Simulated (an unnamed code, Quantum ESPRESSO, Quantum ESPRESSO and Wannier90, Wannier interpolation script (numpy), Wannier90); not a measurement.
**MgPd: spin Hall conductivity from Wannier functions**

Aim: the intrinsic spin Hall conductivity of MgPd and its change with filling.

Calculated with Quantum ESPRESSO and Wannier90; PBE, plane waves, spinors with spin–orbit coupling; Wannier interpolation.

Most raw output is cut from this account.

In doubt: a PseudoDojo file used here is known to give poor structures and forces, which bears on pressures, cells, forces and phonons.

## Step 1: Starting point

The structure is cubic, space group Pm-3m (No. 221). The conventional cell has a = 3.160 Å, b = 3.160 Å, c = 3.160 Å, α = 90.00°, β = 90.00°, γ = 90.00°. Nearest to Mg lie 8 Pd at 2.74 Å. Pd has 8 Mg at 2.74 Å nearest. Farther neighbours are not listed.

The cell is taken from the Crystallography Open Database. 

## Step 2: The state with spin–orbit coupling

Without spin–orbit coupling the spin Hall conductivity of a non-magnetic crystal vanishes, so the run uses two-component states. It also sets the energy scale for the windows of the Wannier step.

The input, scf.in:

```
&control
  calculation = 'scf', prefix = 'w', outdir = './tmp', pseudo_dir = './pseudo'
/
&system
  ibrav = 0, nat = 2, ntyp = 2
  ecutwfc = 71
  occupations = 'smearing', smearing = 'fd', degauss = 0.003675
  nbnd = 45
  noncolin = .true., lspinorb = .true.
/
&electrons
  conv_thr = 1e-09, mixing_beta = 0.4, mixing_mode = 'plain', electron_maxstep = 100
/
CELL_PARAMETERS angstrom
 3.16000000 0.00000000 0.00000000
 0.00000000 3.16000000 0.00000000
 0.00000000 0.00000000 3.16000000
ATOMIC_SPECIES
 Mg 1.0 Mg.upf
 Pd 1.0 Pd.upf
ATOMIC_POSITIONS crystal
 Mg 0.00000000 0.00000000 0.00000000
 Pd 0.50000000 0.50000000 0.50000000
K_POINTS automatic
 7 7 7 0 0 0
```

On the command line:

```
> OMP_NUM_THREADS=1 mpirun -n 4 pw.x -nk 4 -in scf.in > scf.out
```

The job ended after 15 s (4 MPI ranks of Intel Xeon Platinum 8259CL at 2.50GHz (Skylake/Cascade Lake), shared host).

Numbers from this step:

```yaml
fermi_energy: 13.89 eV
```

The run, held to time reversal, converged; its Fermi energy lies at 13.89 eV on this program's zero.

## Step 3: Reference path

A path that lies mostly off the mesh serves as the test of the interpolation.

The input, bands.in:

```
&control
  calculation = 'bands', prefix = 'w', outdir = './tmp', pseudo_dir = './pseudo', verbosity = 'low'
/
&system
  ibrav = 0, nat = 2, ntyp = 2
  ecutwfc = 71
  occupations = 'smearing', smearing = 'fd', degauss = 0.003675
  nbnd = 45
  noncolin = .true., lspinorb = .true.
/
&electrons
  conv_thr = 1e-09, mixing_beta = 0.4, mixing_mode = 'plain', electron_maxstep = 100, diago_full_acc = .true.
/
CELL_PARAMETERS angstrom
 3.16000000 0.00000000 0.00000000
 0.00000000 3.16000000 0.00000000
 0.00000000 0.00000000 3.16000000
ATOMIC_SPECIES
 Mg 1.0 Mg.upf
 Pd 1.0 Pd.upf
ATOMIC_POSITIONS crystal
 Mg 0.00000000 0.00000000 0.00000000
 Pd 0.50000000 0.50000000 0.50000000
K_POINTS crystal_b
6
 0.00000000 0.00000000 0.00000000 10
 0.00000000 0.50000000 0.00000000 10
 0.50000000 0.50000000 0.00000000 10
 0.00000000 0.00000000 0.00000000 10
 0.50000000 0.50000000 0.50000000 10
 0.00000000 0.50000000 0.00000000 10
```

On the command line:

```
> OMP_NUM_THREADS=1 mpirun -n 4 pw.x -nk 4 -in bands.in > bands.out
```

The job ended after 22 s (4 MPI ranks).

## Step 4: Non-self-consistent run

This interface needs every point of a uniform mesh, without symmetry, and many empty states for the outer window.

The input, nscf.in:

```
&control
  calculation = 'nscf', prefix = 'w', outdir = './tmp', pseudo_dir = './pseudo', verbosity = 'low'
/
&system
  ibrav = 0, nat = 2, ntyp = 2
  ecutwfc = 71
  occupations = 'smearing', smearing = 'fd', degauss = 0.003675
  nbnd = 70
  noncolin = .true., lspinorb = .true.
  nosym = .true., noinv = .true.
/
&electrons
  conv_thr = 1e-09, mixing_beta = 0.4, mixing_mode = 'plain', electron_maxstep = 100, diago_full_acc = .true.
/
CELL_PARAMETERS angstrom
 3.16000000 0.00000000 0.00000000
 0.00000000 3.16000000 0.00000000
 0.00000000 0.00000000 3.16000000
ATOMIC_SPECIES
 Mg 1.0 Mg.upf
 Pd 1.0 Pd.upf
ATOMIC_POSITIONS crystal
 Mg 0.00000000 0.00000000 0.00000000
 Pd 0.50000000 0.50000000 0.50000000
K_POINTS crystal
64
 0.0000000000 0.0000000000 0.0000000000 0.01562500
 0.0000000000 0.0000000000 0.2500000000 0.01562500
 0.0000000000 0.0000000000 0.5000000000 0.01562500
 ... (the rest of the uniform mesh)
```

On the command line:

```
> OMP_NUM_THREADS=1 mpirun -n 4 pw.x -nk 4 -in nscf.in > nscf.out
```

The job ended after 50 s (4 MPI ranks; 3.3 min of CPU time).

## Step 5: Overlaps, projections and spin matrices

Overlaps between neighbouring points give spreads and the position operator; the spin matrices serve the spin current.

The input, pw2wan.in:

```
&inputpp
  outdir = './tmp', prefix = 'w', seedname = 'w'
  write_mmn = .true., write_amn = .true., write_spn = .true., spn_formatted = .true.
/
```

On the command line:

```
> OMP_NUM_THREADS=1 mpirun -n 4 pw2wannier90.x -in pw2wan.in > pw2wannier90.out
```

Wall time 17 s (4 MPI ranks); 66 s of CPU time.

## Step 6: A changed input

This run tests a mistake that is easy to make.

The input, w.win:

```
num_wann = 24
num_bands = 54
exclude_bands = 1-16
dis_win_max = 45.9
dis_froz_max = 16.89
dis_num_iter = 200
dis_conv_tol = 1e-7
dis_mix_ratio = 0.8
num_iter = 200
conv_tol = 1e-6
conv_window = 4
num_print_cycles = 50
guiding_centres = true
spinors = true
spn_formatted = true
write_u_matrices = true
begin projections
f=0.000000,0.000000,0.000000:s;p
f=0.500000,0.500000,0.500000:s;p;d
end projections
begin unit_cell_cart
ang
 3.16000000 0.00000000 0.00000000
 0.00000000 3.16000000 0.00000000
 0.00000000 0.00000000 3.16000000
end unit_cell_cart
begin atoms_frac
Mg 0.00000000 0.00000000 0.00000000
Pd 0.50000000 0.50000000 0.50000000
end atoms_frac
mp_grid = 4 4 4
begin kpoints
 0.0000000000 0.0000000000 0.0000000000
 0.0000000000 0.0000000000 0.2500000000
 0.0000000000 0.0000000000 0.5000000000
 ... (the rest of the uniform mesh)
end kpoints
```

On the command line:

```
> OMP_NUM_THREADS=1 wannier90.x w > wannier90_bad.out
```

The run ended with an error.

The program's message: “w.amn has too many projections to be used without selecting a subset”

The fault put into the input: num_wann against the projections.

The number of functions must equal the number of projections that were written, unless a subset of them is selected.

## Step 7: Wannier90

Wannier90 first disentangles the subspace, then fixes the gauge.

Changes to w.win since step 6:

```diff
@@ -1,2 +1,2 @@
-num_wann = 24
+num_wann = 26
 num_bands = 54
```

On the command line:

```
> OMP_NUM_THREADS=1 mpirun -n 4 wannier90.x w > wannier90.out
```

Numbers from this step:

| Property | Result |
| --- | --- |
| gauge-invariant spread | 23.26 Å² |
| diagonal spread | 0.01270 Å² |
| off-diagonal spread | 6.664 Å² |
| total spread | 29.94 Å² |

## Step 8: Check of the interpolation

Before any sum the model is held against the path.

The input, w.win:

```
(the same file with)
geninterp = true
```

On the command line:

```
> OMP_NUM_THREADS=1 postw90.x w > geninterp.out
```

Wannier model against the run's bands. Electronic bands along the path, in eV, zero at the Fermi level; # counts the bands kept:

| point | #9 | #10 | #11 | #12 | #13 | #14 | #15 | #16 |
| --- | --- | --- | --- | --- | --- | --- | --- | --- |
| Γ | -2.37 | -2.37 | -2.10 | -2.10 | 6.61 | 6.61 | 6.94 | 6.94 |
| halfway | -2.64 | -2.64 | -2.19 | -2.19 | 2.49 | 2.49 | 8.51 | 8.51 |
| X | -2.97 | -2.97 | -2.16 | -2.16 | -0.51 | -0.51 | 13.40 | 13.40 |
| halfway | -2.54 | -2.54 | -1.68 | -1.68 | -0.48 | -0.48 | 6.92 | 6.92 |
| M | -1.57 | -1.57 | -0.58 | -0.58 | -0.39 | -0.39 | 2.45 | 2.45 |
| halfway | -2.69 | -2.69 | -2.52 | -2.52 | 2.77 | 2.77 | 4.85 | 4.85 |
| Γ | -2.37 | -2.37 | -2.10 | -2.10 | 6.61 | 6.61 | 6.94 | 6.94 |
| halfway | -2.87 | -2.87 | -2.60 | -2.60 | 4.41 | 4.41 | 4.49 | 4.49 |
| R | -1.53 | -1.53 | 2.92 | 2.92 | 3.70 | 3.70 | 3.70 | 3.70 |
| halfway | -2.70 | -2.70 | -0.23 | -0.23 | -0.14 | -0.14 | 7.98 | 7.98 |
| X | -2.97 | -2.97 | -2.16 | -2.16 | -0.51 | -0.51 | 13.40 | 13.40 |

The same for DFT:

| point | #9 | #10 | #11 | #12 | #13 | #14 | #15 | #16 |
| --- | --- | --- | --- | --- | --- | --- | --- | --- |
| Γ | -2.37 | -2.37 | -2.10 | -2.10 | 6.61 | 6.61 | 6.94 | 6.94 |
| X | -2.97 | -2.97 | -2.16 | -2.16 | -0.51 | -0.51 | 8.36 | 8.36 |
| M | -1.57 | -1.57 | -0.58 | -0.58 | -0.39 | -0.39 | 2.45 | 2.45 |
| Γ | -2.37 | -2.37 | -2.10 | -2.10 | 6.61 | 6.61 | 6.94 | 6.94 |
| R | -1.53 | -1.53 | 2.92 | 2.92 | 3.37 | 3.37 | 3.37 | 3.37 |
| X | -2.97 | -2.97 | -2.16 | -2.16 | -0.51 | -0.51 | 8.36 | 8.36 |

This step gave:

* miss along the path near the Fermi energy, r.m.s.: 0.0416 eV
* miss along the path near the Fermi energy, largest: 0.1658 eV

## Step 9: Sums over the zone

Now the model is summed over the zone. Several meshes show the convergence; the finer ones use the symmetry of the state to skip equivalent points.

A script takes Wannier90's subspace and gauge as they are, with no iterations of its own, and reads the exact spin matrices. Pairs of states closer than 0.02 eV are damped in the spin and orbital sums (the key broadening serves the optics alone). Meshes are rounded to multiples of the Wannier mesh, and the results are averaged over the point group, which imposes its zeros and equalities. 

The input, berry.in:

```
seed = w
model = wannier90
reduce_mesh = true
fermi_energy = 13.89460
temperature = 300
threads = 4
electrons = 12
meshes = 32 32 32  68 68 68  100 100 100
outer_window = 5.83 45.9
frozen_window = 5.83 16.89
broadening = 0.05
```

On the command line:

```
> python berry.py berry.in
```

The job ended after 36 s (4 threads; peak memory 0.21 GiB; 2.3 min of CPU time).

Counting electrons on the dense mesh moves the Fermi energy by -206 meV from the typed one; the mesh and smearing of the self-consistent run and the miss of the model all enter. All sums of the script use the moved value.

The model follows the run's bands within 1.5 eV of the Fermi energy to 42 meV r.m.s. and 166 meV at worst, inside the 50 and 400 meV that were set as limits.

On the meshes from coarse to fine the spin Hall component z:xy at 300 K reads 129, 172 and 145 (hbar/e) S/cm. The last step changes it by about 18 %, so the sum is not converged.

T = 300 K, mesh [100, 100, 100]. Table of spin Hall conductivity, z:xy = x:yz = y:zx by shift of the Fermi energy, zero at the neutral filling:

| shift of the Fermi energy (eV) | spin Hall conductivity, z:xy = x:yz = y:zx ((hbar/e) S/cm) |
| --- | --- |
| -1.50 | 150 |
| -1.40 | 161 |
| -1.35 | 171 |
| -1.25 | 173 |
| -1.20 | 168 |
| -1.10 | 159 |
| -1.00 | 150 |
| -0.95 | 146 |
| -0.85 | 138 |
| -0.75 | 129 |
| -0.70 | 124 |
| -0.60 | 109 |
| -0.55 | 98.9 |
| -0.45 | 64.4 |
| -0.35 | 10.4 |
| -0.30 | -7.9 |
| -0.20 | 7.8 |
| -0.10 | 57.9 |
| -0.05 | 89.7 |
| 0.00 | 145 |
| 0.05 | 247 |
| 0.10 | 331 |
| 0.20 | 238 |
| 0.30 | 183 |
| 0.35 | 175 |
| 0.45 | 168 |
| 0.55 | 165 |
| 0.60 | 164 |
| 0.70 | 160 |
| 0.75 | 159 |
| 0.85 | 155 |
| 0.95 | 150 |
| 1.00 | 148 |
| 1.10 | 144 |
| 1.20 | 137 |
| 1.25 | 134 |
| 1.35 | 128 |
| 1.40 | 126 |
| 1.50 | 120 |

## Step 10: Spin Hall conductivity by postw90

postw90 gives one component by its own formula, as a check of size and sign.

The input, w.win:

```
(the same file with)
berry = true
berry_task = shc
shc_method = qiao
berry_kmesh = 24 24 24
shc_alpha = 1
shc_beta = 2
shc_gamma = 3
kubo_adpt_smr = false
kubo_smr_fixed_en_width = 0.05
fermi_energy_min = 12.8946
fermi_energy_max = 14.8946
fermi_energy_step = 0.1
```

On the command line:

```
> OMP_NUM_THREADS=1 mpirun -n 4 postw90.x w > shc.out
```

T = 0 K, mesh [24, 24, 24]. Table of spin Hall conductivity, z:xy by shift of the Fermi energy, zero at the Fermi energy typed for the model:

| shift of the Fermi energy (eV) | spin Hall conductivity, z:xy ((hbar/e) S/cm) |
| --- | --- |
| -1.000 | 113 |
| -0.900 | 105 |
| -0.800 | 89.9 |
| -0.700 | 65 |
| -0.600 | -45.4 |
| -0.500 | -161 |
| -0.400 | -48.1 |
| -0.300 | -51 |
| -0.200 | 567 |
| -0.100 | 55.2 |
| 0.000 | 585 |
| 0.100 | 241 |
| 0.200 | 207 |
| 0.300 | 220 |
| 0.400 | 234 |
| 0.500 | 146 |
| 0.600 | 147 |
| 0.700 | 200 |
| 0.800 | 167 |
| 0.900 | 102 |
| 1.000 | 162 |

The scan is centred on the Fermi energy typed for the model. At zero temperature and on this coarse mesh it is a rough check: at zero shift it gives 585, and the dense sum at 300 K gave 145 for this component, at a Fermi energy moved by -206 meV. The two also damp close pairs of states differently (0.05 and 0.02 eV), which matters where spin–orbit splittings are that small.

## Step 11: Outcome

```yaml
spin_hall_conductivity_z_xy_spin_current_field_at_300_k: 145 (hbar/e) S/cm
wannier_functions: 26, miss along the path 42 meV r.m.s. near the Fermi energy
```

In words: The spin Hall conductivity z:xy is 145 (hbar/e) S/cm (in doubt, see below). Within ±1.0 eV this spin Hall component is largest in size, about 331, with the Fermi energy shifted by 0.10 eV; away from zero shift the mesh wasn't checked. In doubt: the spin Hall value (not converged in the mesh). Only the intrinsic part is computed; wherever there are carriers, scattering adds side-jump and skew parts of either sign.

[Logs and program files are shortened in this print: banners, set-up blocks, solver, clock and traceback lines can be left out without a mark of their own.]

[Logs are printed without paths, hosts, clocks, repeated set-up lines and the standing remarks that a program may print on its own settings, such as how far it seeks lower states.]

[Hosts, paths, dates, database ids (printed as entryN), source tags and the programs' standing remarks are cut or masked in the printed files.]

[Where a cell is said to come from a database of computed structures, the database is the Materials Project.]

[Lattice constants of own cells that a recipe calls measured were typed without a cited source.]

[This study's Quantum ESPRESSO runs used version 7.5.]
